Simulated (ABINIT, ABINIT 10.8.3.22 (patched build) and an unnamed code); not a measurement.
## NaHO (R3m): one GW calculation in two programs

At matched settings, how closely do two programs agree for NaHO (R3m)?

Main program and level: ABINIT 10.8.3.22 (patched build) and the unnamed code; LDA and many-body steps on it, plane waves.

Report form: the programs' logs are mostly left out.

**1. Set-up**

Symmetry: R3m, No. 160, trigonal system. Conventional cell: a = 3.811 Å, b = 3.811 Å, c = 7.622 Å, α = 90.00°, β = 90.00°, γ = 120.00°. Na has 3 H at 2.26 Å and 6 O at 2.44 to 2.65 Å nearest. H has 1 O at 0.97 Å and 3 Na at 2.26 Å nearest. O has 1 H at 0.97 Å and 6 Na at 2.44 to 2.65 Å nearest. Farther neighbours and most contacts between anions are not listed.

The cell and positions are those that the Materials Project relaxed with its own functionals (PBE, PBE+U or r2SCAN), kept fixed.

**2. Empty states on the mesh, 4×4×4 mesh, 63 bands**

This step: ABINIT 10.8.3.22 (patched build); DFT, LDA, plane waves, norm-conserving pseudopotentials.

The sums over transitions need many empty states on a uniform mesh; this step solves for them.

run.abi

```
acell 3*1.0 Angstrom
rprim 
  1.905653384186 1.100229494321 2.540512334809
  -1.905653384186 1.100229494321 2.540512334809
  -0.000000000000 -2.200458988704 2.540512334782
ntypat 3
znucl 11 1 8
natom 3
typat 1 2 3
xred 
  0.014030000000 0.014030000000 0.014030000000
  0.613306000000 0.613306000000 0.613306000000
  0.485869000000 0.485869000000 0.485869000000
pp_dirpath "pseudos"
pseudos "Na.upf, H.upf, O.upf"
ecut 38
ngkpt 4 4 4
nshiftk 1
shiftk 0 0 0
kptopt 1
chksymbreak 0
iscf -2
irdden 1
istwfk *1
nband 63
nbdbuf 4
tolwfr 1e-09
nstep 60
prtvol 0
indata_prefix "in"
outdata_prefix "out"
tmpdata_prefix "tmp"
```

Launch:

```bash
$ abinit run.abi > log
```

This step gave:

```
gap                                                           : 3.075 eV
k of the valence top                                          : 0, 0, 0
k of the conduction bottom                                    : 0, 0, 0
least direct gap                                              : 3.075 eV
k points computed                                             : 13
lowest point of the top converged band, above the valence top : 72.7023 eV
```

On this mesh the gap is 3.075 eV.

The density comes from a self-consistent run that is not shown.

**3. Screening, 4×4×4 mesh, 29 bands, screening to 114.3 eV**

The RPA dielectric matrix is built and inverted for each q.

This step: RPA screening on LDA, plane waves, norm-conserving pseudopotentials.

Changes to run.abi since step 2:

```diff
@@ -21,10 +21,11 @@
 chksymbreak 0
-iscf -2
-irdden 1
 istwfk *1
-nband 63
-nbdbuf 4
-tolwfr 1e-09
-nstep 60
-prtvol 0
+occopt 1
+irdwfk 1
+optdriver 3
+nband 29
+ecuteps 4.2
+inclvkb 2
+awtr 1
+symchi 1
 indata_prefix "in"
```

Launch:

```bash
$ abinit run.abi > log
```

Numbers from this step:

| Item | Value |
| --- | --- |
| ε∞ with local fields, on this mesh, along the program's q direction | 2.365 |
| the same without local fields | 2.577 |
| plasma frequency | 26.27 eV |
| plane waves in the screening matrix | 89 |

Local fields lower ε∞ by 8 %. On a Γ-centred mesh this coarse the value itself is usually too large, while a short band sum pulls it down.

**4. ABINIT, norm-conserving, Godby-Needs plasmon pole**

The self-energy is evaluated for the states that the input lists, and the levels follow from it, in one-shot runs by the linearised quasiparticle equation.

This step: G0W0 on LDA, plane waves, norm-conserving pseudopotentials.

Changes to run.abi since step 3:

```diff
@@ -24,8 +24,15 @@
 irdwfk 1
-optdriver 3
+optdriver 4
 nband 29
+gwcalctyp 0
+ecutsigx 38
+symsigma 1
+nkptgw 1
+kptgw 
+  0.0000000000 0.0000000000 0.0000000000
+bdgw 
+  7 11
 ecuteps 4.2
-inclvkb 2
-awtr 1
-symchi 1
+irdscr 1
+ppmodel 1
 indata_prefix "in"
```

Launch:

```bash
$ abinit run.abi > log
```

Numbers from this step:

| Property | Result |
| --- | --- |
| G0W0 gap on the points computed | 5.98 eV |
| starting gap on the mesh | 3.075 eV |
| k of the valence top | 0, 0, 0 |
| k of the conduction bottom | 0, 0, 0 |
| Z at the valence top | 0.788 |
| Z at the conduction bottom | 0.864 |
| least direct G0W0 gap on the computed points | 5.98 eV |

The gap on the mesh goes from 3.07 eV to 5.98 eV, a correction of +2.91 eV.

**5. Screening, 4×4×4 mesh, 29 bands, screening to 114.3 eV**

This step: RPA screening on LDA, plane waves, norm-conserving pseudopotentials.

Changes to run.abi since step 4:

```diff
@@ -24,15 +24,14 @@
 irdwfk 1
-optdriver 4
+optdriver 3
 nband 29
-gwcalctyp 0
-ecutsigx 38
-symsigma 1
-nkptgw 1
-kptgw 
-  0.0000000000 0.0000000000 0.0000000000
-bdgw 
-  7 11
 ecuteps 4.2
-irdscr 1
-ppmodel 1
+inclvkb 2
+awtr 1
+symchi 1
+gwcalctyp 2
+nfreqre 16
+freqremax 40 eV
+nfreqim 8
+spmeth 1
+nomegasf 120
 indata_prefix "in"
```

Launch:

```bash
$ abinit run.abi > log
```

Numbers from this step:

```yaml
eps_infinity_with_local_fields_on_this_mesh_along_the_program_s_q_direction: 2.368
the_same_without_local_fields: 2.582
plasma_frequency: 26.27 eV
plane_waves_in_the_screening_matrix: 89
```

**6. ABINIT, norm-conserving, contour deformation**

This step: G0W0 on LDA, plane waves, norm-conserving pseudopotentials.

Changes to run.abi since step 5:

```diff
@@ -24,14 +24,14 @@
 irdwfk 1
-optdriver 3
+optdriver 4
 nband 29
+gwcalctyp 2
+ecutsigx 38
+symsigma 1
+nkptgw 1
+kptgw 
+  0.0000000000 0.0000000000 0.0000000000
+bdgw 
+  7 11
 ecuteps 4.2
-inclvkb 2
-awtr 1
-symchi 1
-gwcalctyp 2
-nfreqre 16
-freqremax 40 eV
-nfreqim 8
-spmeth 1
-nomegasf 120
+irdscr 1
 indata_prefix "in"
```

Launch:

```bash
$ abinit run.abi > log
```

Numbers from this step:

```
G0W0 gap on the points computed              : 5.923 eV
starting gap on the mesh                     : 3.075 eV
k of the valence top                         : 0, 0, 0
k of the conduction bottom                   : 0, 0, 0
Z at the valence top                         : 0.752
Z at the conduction bottom                   : 0.841
least direct G0W0 gap on the computed points : 5.923 eV
```

Against G0W0 in ABINIT (4×4×4 mesh, 29 bands, screening to 114.3 eV, Godby-Needs plasmon pole), the gap moves by −0.057 eV.

**7. The unnamed code, norm-conserving, Godby-Needs plasmon pole**

This step: unnamed code; G0W0 on LDA, plane waves, norm-conserving pseudopotentials.

Now the one-shot GW correction: screening in the RPA, then the self-energy of the levels asked for.

input.yaml

```yaml
crystal:
  lattice:
    - [1.9056533842, 1.1002294943, 2.5405123348]
    - [-1.9056533842, 1.1002294943, 2.5405123348]
    - [0.0, -2.2004589887, 2.5405123348]
  atoms:
    - { symbol: Na, position: [0.01403, 0.01403, 0.01403] }
    - { symbol: H, position: [0.613306, 0.613306, 0.613306] }
    - { symbol: O, position: [0.485869, 0.485869, 0.485869] }
kpoints:
  mp_grid: { grid: [4, 4, 4] }
hamiltonian:
  xc: lda
  pseudopotentials: { kind: nc, accuracy: standard }
scf:
  occupations: { method: fixed }
gw:
  n_empty_bands: 21
  ecut_chi: 114.29
  qp_bands: [v2, c2]
  qp_kpoints: [[0.0, 0.0, 0.0]]
  screening: { model: godby_needs }
  pair_densities: pseudo
  plasmon_pole_fit_frequency: 26.2735
basis:
  ecutwfc: 1034.03
```

Launch:

```bash
$ dft run input.yaml --threads 1 --pin off --max-ram 1382MiB --backend cpu --events-out ev --progress --plain --runs-dir out
```

Wall time 12 s (1 thread); peak memory 0.26 GiB.

This step gave:

```
G0W0 gap on the points computed : 5.940 eV
starting gap on the mesh        : 3.072 eV
Z at the valence top            : 0.7852
Z at the conduction bottom      : 0.8602
k of the valence top            : 0, 0, 0
k of the conduction bottom      : 0, 0, 0
gap by the linearised equation  : 5.966 eV
```

Against G0W0 in ABINIT (4×4×4 mesh, 29 bands, screening to 114.3 eV, Godby-Needs plasmon pole), the gap moves by −0.040 eV.

**8. The unnamed code, PAW, contour deformation**

This step: G0W0 on LDA, plane waves, PAW.

input.yaml, the sections that differ from step 7:

```yaml
hamiltonian:
  xc: lda
gw:
  n_empty_bands: 21
  ecut_chi: 114.29
  qp_bands: [v2, c2]
  qp_kpoints: [[0.0, 0.0, 0.0]]
  screening: { model: contour_deformation }
# crystal, kpoints, scf: as in step 7
# basis: removed
```

Run time: 7.3 s. Hardware: 1 thread; peak memory 0.25 GiB.

Numbers from this step:

* G0W0 gap on the points computed: 5.691 eV
* starting gap on the mesh: 3.065 eV
* Z at the valence top: 0.7496
* Z at the conduction bottom: 0.8394
* k of the valence top: 0, 0, 0
* k of the conduction bottom: 0, 0, 0
* gap by the linearised equation: 5.756 eV

Against G0W0 in ABINIT (4×4×4 mesh, 29 bands, screening to 114.3 eV, contour deformation), the gap moves by −0.232 eV.

**9. The unnamed code, norm-conserving, contour deformation**

This step: G0W0 on LDA, plane waves, norm-conserving pseudopotentials.

Changes to input.yaml since step 8:

```diff
@@ -13,2 +13,3 @@
   xc: lda
+  pseudopotentials: { kind: nc, accuracy: standard }
 scf:
@@ -21 +22,4 @@
   screening: { model: contour_deformation }
+  pair_densities: pseudo
+basis:
+  ecutwfc: 1034.03
```

Elapsed: 14 s, on 1 thread; peak memory 0.25 GiB.

Numbers from this step:

* G0W0 gap on the points computed: 5.840 eV
* starting gap on the mesh: 3.072 eV
* k of the valence top: 0, 0, 0
* k of the conduction bottom: 0, 0, 0
* gap by the linearised equation: 5.911 eV

Against G0W0 in ABINIT (4×4×4 mesh, 29 bands, screening to 114.3 eV, contour deformation), the gap moves by −0.083 eV.

**10. The runs together**

Times are wall times on the hardware named with each run, good to a factor of about two.

```
                                              run   mesh  bands  screening cutoff (eV)  DFT gap (eV)  gap on the mesh (eV)  direct (eV)  ε∞ used   time
ABINIT, norm-conserving, Godby-Needs plasmon pole  4×4×4     29                  114.3         3.075                 5.980        5.980     2.36      -
     ABINIT, norm-conserving, contour deformation  4×4×4     29                  114.3         3.075                 5.923        5.923     2.37      -
unnamed code, norm-conserving, Godby-Needs plasmon pole  4×4×4     29                 114.29         3.072                 5.940            -     2.46   12 s
                unnamed, PAW, contour deformation  4×4×4     29                 114.29         3.065                 5.691            -     2.47  7.3 s
    unnamed, norm-conserving, contour deformation  4×4×4     29                 114.29         3.072                 5.840            -     2.46   14 s
```

**11. Summary of results**

```yaml
abinit_norm_conserving_godby_needs_plasmon_pole: 5.980 eV
abinit_norm_conserving_contour_deformation: 5.923 eV
dft_norm_conserving_godby_needs_plasmon_pole: 5.940 eV
dft_paw_contour_deformation: 5.691 eV
dft_norm_conserving_contour_deformation: 5.840 eV
known_limits: not at the basis limit; coarse k mesh
```

What this shows: unnamed code, norm-conserving, Godby-Needs plasmon pole lies −0.040 eV from ABINIT, norm-conserving, Godby-Needs plasmon pole; the starts differ by −0.003 eV and the shifts by −0.037 eV. The unnamed code solves the quasiparticle equation for its root while ABINIT linearises it; linearised, the unnamed code gives 5.966 eV, −0.014 eV from ABINIT. The unnamed code, PAW, contour deformation lies −0.232 eV from ABINIT, norm-conserving, contour deformation; the starts differ by −0.010 eV and the shifts by −0.222 eV. The unnamed code solves the quasiparticle equation for its root while ABINIT linearises it; linearised, the unnamed code gives 5.755 eV, −0.168 eV from ABINIT. The unnamed code, norm-conserving, contour deformation lies −0.083 eV from ABINIT, norm-conserving, contour deformation; the starts differ by −0.003 eV and the shifts by −0.080 eV. The unnamed code solves the quasiparticle equation for its root while ABINIT linearises it; linearised, the unnamed code gives 5.911 eV, −0.012 eV from ABINIT. Rows with PAW differ in potentials and in the treatment of core-valence exchange; only pairs with norm-conserving files and the same frequency model test the programs themselves. The unnamed code builds its density on the GW mesh itself and its time holds the whole chain; ABINIT read a density from a denser mesh. Bands and cutoff are finite, so the gap is not at the basis limit. The miss can reach some tenths of an eV and take either sign; the mesh is an error of its own. In the G0W0 runs levels were corrected at 1 k point alone, so a gap called «on the mesh» is the least over those, and an edge elsewhere would be missed. The 4×4×4 mesh is coarse for this cell (its supercell is 13 Å along the shortest edge). The RPA ε∞ on it, from the LDA start, is 2.28 and 2.55; such meshes misread the long-range screening, most where the gap is narrow.

[Paths, hosts, dates, memory and timing lines, banners, echoed tables and standing remarks are left out of the program output.]

[Logs are printed without paths, hosts, clocks, repeated set-up lines and the standing remarks that a program may print on its own settings, such as how far it seeks lower states.]

[Runs of the session that timed out or met a known fault of the program may be left out.]

[Hosts, paths, dates, database ids (printed as entryN), source tags and the programs' standing remarks are cut or masked in the printed files.]

[G0W0 gaps are taken among the corrected bands and points alone; a level outside them can change the order at an edge.]

[Where the unnamed code stands beside ABINIT at settings called matched, ABINIT's density can come from a denser mesh and the files from another edition; pairs whose starting gaps differed by over 0.03 eV were left out, so agreement reads better than it is.]
